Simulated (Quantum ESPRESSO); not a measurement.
# Fixed-spin-moment curve of PrC2

How stiff is the total moment of PrC2, and does E(M) have further minima?

Calculated with Quantum ESPRESSO 7.5; PBE; plane waves with SSSP 1.3 efficiency PBE potentials, no spin-orbit coupling.

**1. Starting point**

It takes space group I4/mmm (No. 139, tetragonal). The conventional cell has a = 3.882 Å, b = 3.882 Å, c = 6.509 Å, α = 90.00°, β = 90.00°, γ = 90.00°. Pr has 10 C at 2.61 to 2.82 Å nearest. Nearest to C lie 1 C at 1.29 Å and 5 Pr at 2.61 to 2.82 Å. Farther neighbours are not listed.

The cell comes from Materials Project 2023-11-01, a database of computed structures, and need not be the stable phase.

The settings of this session are cheaper than careful work needs (see the inputs), so it shows what such settings give, not the properties of the crystal.

**2. No moment imposed**

pw.in

```
&CONTROL
  calculation = 'scf'
  prefix = 'pwscf'
  outdir = './tmp'
  pseudo_dir = './pseudo'
  disk_io = 'nowf'
/
&SYSTEM
  ibrav = 0
  celldm(1) = 8
  nat = 3
  ntyp = 2
  ecutwfc = 38
  ecutrho = 300
  nbnd = 16
  occupations = 'smearing'
  smearing = 'fd'
  degauss = 0.00734986
  nspin = 2
  starting_magnetization(1) = 0.1538
  starting_magnetization(2) = 0
/
&ELECTRONS
  conv_thr = 6d-09
  electron_maxstep = 150
  mixing_beta = 0.3
/
ATOMIC_SPECIES
Pr    140.9077 Pr.paw.z_13.atompaw.wentzcovitch.v1.2.upf
C      12.0110 C.pbe-n-kjpaw_psl.1.0.0.UPF
CELL_PARAMETERS alat
  -0.4584372449610    0.4584372449610    0.7687516156323
   0.4584372449610   -0.4584372449610    0.7687516156323
   0.4584372449610    0.4584372449610   -0.7687516156323
ATOMIC_POSITIONS crystal
Pr      0.0000000000    0.0000000000    0.0000000000
C       0.4010198000    0.4010198000    0.0000000000
C       0.5989802000    0.5989802000    0.0000000000
K_POINTS automatic
10 10 10 0 0 0
```

Launch:

```bash
$ OMP_NUM_THREADS=1 mpirun -n 2 pw.x -nk 2 -in pw.in > pw.out
```

Log:

```text
Program PWSCF v.7.5 starts

     file Pr.paw.z_13.atompaw.wentzcovitch.v1.2.upf: wavefunction(s)  6S 0P 5D 0D 0F renormalized
     file C.pbe-n-kjpaw_psl.1.0.0.UPF: wavefunction(s)  2S 2P renormalized
     Message from routine setup:
     using ibrav=0 with symmetry is DISCOURAGED, use correct ibrav instead

     K-points division:     npool     =       2
     Subspace diagonalization in iterative solution of the eigenvalue problem:

     G-vector sticks info
     --------------------
     sticks:   dense  smooth     PW     G-vecs:    dense   smooth      PW
     Sum        1525     773    283                29065    10525    2367

     Using Slab Decomposition

     bravais-lattice index     =            0
     lattice parameter (alat)  =       8.0000  a.u.
     unit-cell volume          =     330.8840 (a.u.)^3
     number of atoms/cell      =            3
     number of atomic types    =            2
     number of electrons       =        21.00
     number of Kohn-Sham states=           16
     kinetic-energy cutoff     =      38.0000  Ry
     charge density cutoff     =     300.0000  Ry
     scf convergence threshold =      6.0E-09
     mixing beta               =       0.3000
     number of iterations used =            8  plain     mixing
     Exchange-correlation= SLA  PW   PBX  PBC
                           (   1   4   3   4   0   0   0)

     celldm(1)=   8.000000  celldm(2)=   0.000000  celldm(3)=   0.000000
     celldm(4)=   0.000000  celldm(5)=   0.000000  celldm(6)=   0.000000

     crystal axes: (cart. coord. in units of alat)
               a(1) = (  -0.458437   0.458437   0.768752 )
               a(2) = (   0.458437  -0.458437   0.768752 )
               a(3) = (   0.458437   0.458437  -0.768752 )

     reciprocal axes: (cart. coord. in units 2 pi/alat)
               b(1) = ( -0.000000  1.090662  0.650405 )
               b(2) = (  1.090662 -0.000000  0.650405 )
               b(3) = (  1.090662  1.090662  0.000000 )

     PseudoPot. # 1 for Pr read from file:
     Pr.paw.z_13.atompaw.wentzcovitch.v1.2.upf
     Pseudo is Projector augmented-wave + core cor, Zval = 13.0
     Generated using ATOMPAW code
     Shape of augmentation charge: BESSEL
     Using radial grid of 1103 points,  8 beta functions with:
                l(1) =   0
                l(2) =   0
                l(3) =   1
                l(4) =   1
                l(5) =   2
                l(6) =   2
                l(7) =   3
                l(8) =   3
     Q(r) pseudized with 0 coefficients

     PseudoPot. # 2 for C  read from file:
     C.pbe-n-kjpaw_psl.1.0.0.UPF
     Pseudo is Projector augmented-wave + core cor, Zval =  4.0
     Generated using "atomic" code by A. Dal Corso  v.5.1
     Shape of augmentation charge: PSQ
     Using radial grid of 1073 points,  4 beta functions with:
                l(1) =   0
                l(2) =   0
                l(3) =   1
                l(4) =   1
     Q(r) pseudized with 0 coefficients

     atomic species   valence    mass     pseudopotential
     Pr               13.00   140.90770     Pr( 1.00)
     C                 4.00    12.01100     C ( 1.00)

     Starting magnetic structure
     atomic species   magnetization
     Pr              0.154
     C               0.000

     16 Sym. Ops., with inversion, found

   Cartesian axes

     site n.     atom                  positions (alat units)
         1        Pr     tau(   1) = (   0.0000000   0.0000000   0.0000000  )
         2        C      tau(   2) = (   0.0000000   0.0000000   0.6165692  )
         3        C      tau(   3) = (   0.0000000   0.0000000   0.9209340  )

     number of k points=   102  Fermi-Dirac smearing, width (Ry)=  0.0073

     Number of k-points >= 100: set verbosity='high' to print them.

     Dense  grid:    29065 G-vectors     FFT dimensions: (  45,  45,  45)

     Smooth grid:    10525 G-vectors     FFT dimensions: (  32,  32,  32)

     Check: negative core charge=   -0.000004
     Generating pointlists ...
     new r_m :   0.2543 (alat units)  2.0347 (a.u.) for type    1
     new r_m :   0.1256 (alat units)  1.0044 (a.u.) for type    2

     Initial potential from superposition of free atoms

     starting charge      20.9925, renormalised to      21.0000
     Starting wfcs are   40 randomized atomic wfcs
     Checking if some PAW data can be deallocated...

     Self-consistent Calculation

     iteration #  1     ecut=    38.00 Ry     beta= 0.30
     Davidson diagonalization with overlap
     ethr =  1.00E-02,  avg # of iterations =  2.0

     total energy              =    -544.72154828 Ry
     estimated scf accuracy    <       1.48435034 Ry

     total magnetization       =     0.91 Bohr mag/cell
     absolute magnetization    =     0.92 Bohr mag/cell

     iteration #  2     ecut=    38.00 Ry     beta= 0.30
     Davidson diagonalization with overlap
     ethr =  7.07E-03,  avg # of iterations =  3.9

     total energy              =    -543.64144828 Ry
     estimated scf accuracy    <      17.48318873 Ry

     total magnetization       =     5.51 Bohr mag/cell
     absolute magnetization    =     5.51 Bohr mag/cell

     iteration #  3     ecut=    38.00 Ry     beta= 0.30
     Davidson diagonalization with overlap
     ethr =  7.07E-03,  avg # of iterations =  3.6

     total energy              =    -545.22021085 Ry
     estimated scf accuracy    <       0.10408536 Ry

     total magnetization       =     1.94 Bohr mag/cell
     absolute magnetization    =     2.10 Bohr mag/cell

     [... further iterations left out ...]

     iteration # 21     ecut=    38.00 Ry     beta= 0.30
     Davidson diagonalization with overlap
     ethr =  2.02E-09,  avg # of iterations =  1.1

     total energy              =    -545.26652155 Ry
     estimated scf accuracy    <       0.00000022 Ry

     total magnetization       =     2.27 Bohr mag/cell
     absolute magnetization    =     2.30 Bohr mag/cell

     iteration # 22     ecut=    38.00 Ry     beta= 0.30
     Davidson diagonalization with overlap
     ethr =  1.05E-09,  avg # of iterations =  2.8

     total energy              =    -545.26652161 Ry
     estimated scf accuracy    <          6.2E-09 Ry

     total magnetization       =     2.27 Bohr mag/cell
     absolute magnetization    =     2.30 Bohr mag/cell

     iteration # 23     ecut=    38.00 Ry     beta= 0.30
     Davidson diagonalization with overlap
     ethr =  2.98E-11,  avg # of iterations =  7.9

     total energy              =    -545.26652163 Ry
     estimated scf accuracy    <       0.00000003 Ry

     total magnetization       =     2.27 Bohr mag/cell
     absolute magnetization    =     2.30 Bohr mag/cell

     iteration # 24     ecut=    38.00 Ry     beta= 0.30
     Davidson diagonalization with overlap
     ethr =  2.98E-11,  avg # of iterations =  4.9

     Magnetic moment per site  (integrated on atomic sphere of radius R)
     atom   1 (R=0.254)  charge=  9.2766  magn=  2.0026
     atom   2 (R=0.126)  charge=  1.2829  magn= -0.0026
     atom   3 (R=0.126)  charge=  1.2829  magn= -0.0026

     End of self-consistent calculation

     Number of k-points >= 100: set verbosity='high' to print the bands.

     the Fermi energy is    10.6760 ev

!    total energy              =    -545.26652164 Ry
     total all-electron energy =      -660.794717 Ry
     estimated scf accuracy    <          4.6E-09 Ry
     smearing contrib. (-TS)   =      -0.01505609 Ry
     internal energy E=F+TS    =    -545.25146554 Ry

     The total energy is F=E-TS. E is the sum of the following terms:
     one-electron contribution =      -9.81475814 Ry
     hartree contribution      =      19.85446740 Ry
     xc contribution           =     -21.22834423 Ry
     ewald contribution        =    -102.19718413 Ry
     one-center paw contrib.   =    -431.86564645 Ry

     total magnetization       =     2.27 Bohr mag/cell
     absolute magnetization    =     2.30 Bohr mag/cell

     convergence has been achieved in  24 iterations

=------------------------------------------------------------------------------=
   JOB DONE.
=------------------------------------------------------------------------------=
```

Wall time 73 s (2 MPI ranks of AMD EPYC 9B45 (Zen 5), shared host); peak memory 0.3 GiB.

Spin moment in the atom's sphere by atom:

| atom | spin moment in the atom's sphere (μB) |
| --- | --- |
| Pr1 | 2.00 |
| C2 | 0.00 |
| C3 | 0.00 |

Read from the output:

| Quantity | Value |
| --- | --- |
| smearing term TS | 0.2048 eV |
| magnetization | 2.272 μB |
| absolute magnetization | 2.302 μB |
| final state | ferromagnetic |

**3. Moment fixed at 0 μB**

The two spin channels are filled to separate Fermi energies, so that the total moment meets the target. Half of the up one less the down one is the slope dE/dM.

Changes to pw.in since step 2:

```diff
@@ -19,4 +19,5 @@
   nspin = 2
-  starting_magnetization(1) = 0.1538
+  starting_magnetization(1) = 0.0077
   starting_magnetization(2) = 0
+  tot_magnetization = 0
 /
```

Log:

```text
     [... lines left out ...]
Program PWSCF v.7.5 starts
     [... lines left out ...]
     number of atoms/cell      =            3
     [... lines left out ...]
     number of electrons       =        21.00 (up:  10.50, down:  10.50)
     number of Kohn-Sham states=           16
     kinetic-energy cutoff     =      38.0000  Ry
     charge density cutoff     =     300.0000  Ry
     scf convergence threshold =      6.0E-09
     [... lines left out ...]
     16 Sym. Ops., with inversion, found
     [... lines left out ...]
     number of k points=   102  Fermi-Dirac smearing, width (Ry)=  0.0073
     [... lines left out ...]
     iteration # 48     ecut=    38.00 Ry     beta= 0.30
     [... lines left out ...]
     Magnetic moment per site  (integrated on atomic sphere of radius R)
     atom   1 (R=0.254)  charge=  9.2390  magn=  0.0007
     atom   2 (R=0.126)  charge=  1.2803  magn= -0.0000
     atom   3 (R=0.126)  charge=  1.2803  magn= -0.0000
     [... lines left out ...]
     the spin up/dw Fermi energies are    10.6157   10.6172 ev
!    total energy              =    -545.23035076 Ry
     [... lines left out ...]
     estimated scf accuracy    <          5.8E-09 Ry
     smearing contrib. (-TS)   =      -0.02824411 Ry
     [... lines left out ...]
     total magnetization       =     0.00 Bohr mag/cell
     absolute magnetization    =     0.01 Bohr mag/cell
     convergence has been achieved in  48 iterations
```

It took 2.4 min on 2 MPI ranks; peak memory 0.49 GiB.

Read from the output:

| Item | Value |
| --- | --- |
| magnetization | 0 μB |
| absolute magnetization | 0.01 μB |
| half the difference of the two Fermi energies | -0.7 meV |
| largest moment | 0 μB |

**4. Moment fixed at 0.511 μB**

Changes to pw.in since step 3:

```diff
@@ -19,5 +19,5 @@
   nspin = 2
-  starting_magnetization(1) = 0.0077
+  starting_magnetization(1) = 0.0393
   starting_magnetization(2) = 0
-  tot_magnetization = 0
+  tot_magnetization = 0.511
 /
```

Log:

```text
     [... lines left out ...]
Program PWSCF v.7.5 starts
     [... lines left out ...]
     number of atoms/cell      =            3
     [... lines left out ...]
     number of electrons       =        21.00 (up:  10.76, down:  10.24)
     number of Kohn-Sham states=           16
     kinetic-energy cutoff     =      38.0000  Ry
     charge density cutoff     =     300.0000  Ry
     scf convergence threshold =      6.0E-09
     [... lines left out ...]
     16 Sym. Ops., with inversion, found
     [... lines left out ...]
     number of k points=   102  Fermi-Dirac smearing, width (Ry)=  0.0073
     [... lines left out ...]
     iteration # 30     ecut=    38.00 Ry     beta= 0.30
     [... lines left out ...]
     Magnetic moment per site  (integrated on atomic sphere of radius R)
     atom   1 (R=0.254)  charge=  9.2466  magn=  0.6181
     atom   2 (R=0.126)  charge=  1.2811  magn= -0.0081
     atom   3 (R=0.126)  charge=  1.2811  magn= -0.0081
     [... lines left out ...]
     the spin up/dw Fermi energies are    10.4804   10.8524 ev
!    total energy              =    -545.23722363 Ry
     [... lines left out ...]
     estimated scf accuracy    <          5.0E-09 Ry
     smearing contrib. (-TS)   =      -0.02224210 Ry
     [... lines left out ...]
     total magnetization       =     0.51 Bohr mag/cell
     absolute magnetization    =     0.83 Bohr mag/cell
     convergence has been achieved in  30 iterations
```

Wall time 92 s (2 MPI ranks); peak memory 0.49 GiB.

Spin moment in the atom's sphere by atom:

| atom | spin moment in the atom's sphere (μB) |
| --- | --- |
| Pr1 | 0.618 |
| C2 | -0.008 |
| C3 | -0.008 |

Numbers from this step:

| Item | Value |
| --- | --- |
| magnetization | 0.511 μB |
| absolute magnetization | 0.829 μB |
| half the difference of the two Fermi energies | -186 meV |

**5. Moment fixed at 1.022 μB**

Changes to pw.in since step 4:

```diff
@@ -14,3 +14,3 @@
   ecutrho = 300
-  nbnd = 16
+  nbnd = 17
   occupations = 'smearing'
@@ -19,5 +19,5 @@
   nspin = 2
-  starting_magnetization(1) = 0.0393
+  starting_magnetization(1) = 0.0786
   starting_magnetization(2) = 0
-  tot_magnetization = 0.511
+  tot_magnetization = 1.022
 /
```

Log:

```text
     [... lines left out ...]
Program PWSCF v.7.5 starts
     [... lines left out ...]
     number of atoms/cell      =            3
     [... lines left out ...]
     number of electrons       =        21.00 (up:  11.01, down:   9.99)
     number of Kohn-Sham states=           17
     kinetic-energy cutoff     =      38.0000  Ry
     charge density cutoff     =     300.0000  Ry
     scf convergence threshold =      6.0E-09
     [... lines left out ...]
     16 Sym. Ops., with inversion, found
     [... lines left out ...]
     number of k points=   102  Fermi-Dirac smearing, width (Ry)=  0.0073
     [... lines left out ...]
     iteration # 23     ecut=    38.00 Ry     beta= 0.30
     [... lines left out ...]
     Magnetic moment per site  (integrated on atomic sphere of radius R)
     atom   1 (R=0.254)  charge=  9.2486  magn=  1.1777
     atom   2 (R=0.126)  charge=  1.2814  magn= -0.0150
     atom   3 (R=0.126)  charge=  1.2814  magn= -0.0150
     [... lines left out ...]
     the spin up/dw Fermi energies are    10.3838   10.9530 ev
!    total energy              =    -545.24633099 Ry
     [... lines left out ...]
     estimated scf accuracy    <          3.7E-09 Ry
     smearing contrib. (-TS)   =      -0.01892783 Ry
     [... lines left out ...]
     total magnetization       =     1.02 Bohr mag/cell
     absolute magnetization    =     1.41 Bohr mag/cell
     convergence has been achieved in  23 iterations
```

It took 69 s on 2 MPI ranks; peak memory 0.49 GiB; 2.3 min of CPU time.

This step gave:

* magnetization: 1.022 μB
* absolute magnetization: 1.405 μB
* half the difference of the two Fermi energies: -284.6 meV
* largest moment: 1.178 μB

**6. The curve**

The runs not shown differ in the target, the start and the number of states alone. The point at 2.27 μB is the free run, entered with slope zero.

Table of energy over the lowest by total spin moment:

| total spin moment (μB a cell) | energy over the lowest (meV a cell) |
| --- | --- |
| 0.00 | 492 |
| 0.51 | 399 |
| 1.02 | 275 |
| 1.53 | 125 |
| 2.04 | 14.5 |
| 2.27 | 0 |
| 2.56 | 29.4 |
| 3.07 | 347 |

The dE/dM by total spin moment:

| total spin moment (μB a cell) | dE/dM (meV/μB) |
| --- | --- |
| 0.00 | -0.730 |
| 0.51 | -186 |
| 1.02 | -285 |
| 1.53 | -281 |
| 2.04 | -122 |
| 2.27 | 0 |
| 2.56 | 230 |
| 3.07 | 1224 |

The largest site moment by total spin moment:

| total spin moment (μB a cell) | largest site moment (μB) |
| --- | --- |
| 0.00 | 6.7e-4 |
| 0.51 | 0.618 |
| 1.02 | 1.18 |
| 1.53 | 1.62 |
| 2.04 | 1.92 |
| 2.27 | 2.00 |
| 2.56 | 2.09 |
| 3.07 | 2.21 |

**7. Results**

```
moment of the free run                              : 2.27 μB a cell
energy at zero total moment                         : 492 meV a cell over the lowest
ΔE/ΔM² from the lowest point to 2.56 and to 2.04 μB : 364 and 282 meV/μB²
```

**Reading.** At zero total moment the site moments vanish, so the 492 meV a cell is the energy of forming them. The points show one minimum alone. The cell holds one seeded atom, so opposed orders, which may lie lower, cannot form in it. Open 4f shells have many stationary orbital fillings, so the state need not be the lowest, and spin-only moments miss the orbital part. Without a U the 4f states are treated as itinerant, which they seldom are. Energies are free energies at an electronic temperature of 1160 K, which lowers moments and differences where the moments are itinerant. The cutoff lies under the 50 Ry that these files are usually run at.

[Logs and program files are shortened in this print: banners, set-up blocks, solver, clock and traceback lines can be left out without a mark of their own.]

[Logs are printed without paths, hosts, clocks, repeated set-up lines and the standing remarks that a program may print on its own settings, such as how far it seeks lower states.]

[Hosts, paths, dates, database ids (printed as entryN), source tags and the programs' standing remarks are cut or masked in the printed files.]

[Where a cell is said to come from a database of computed structures, the database is the Materials Project.]
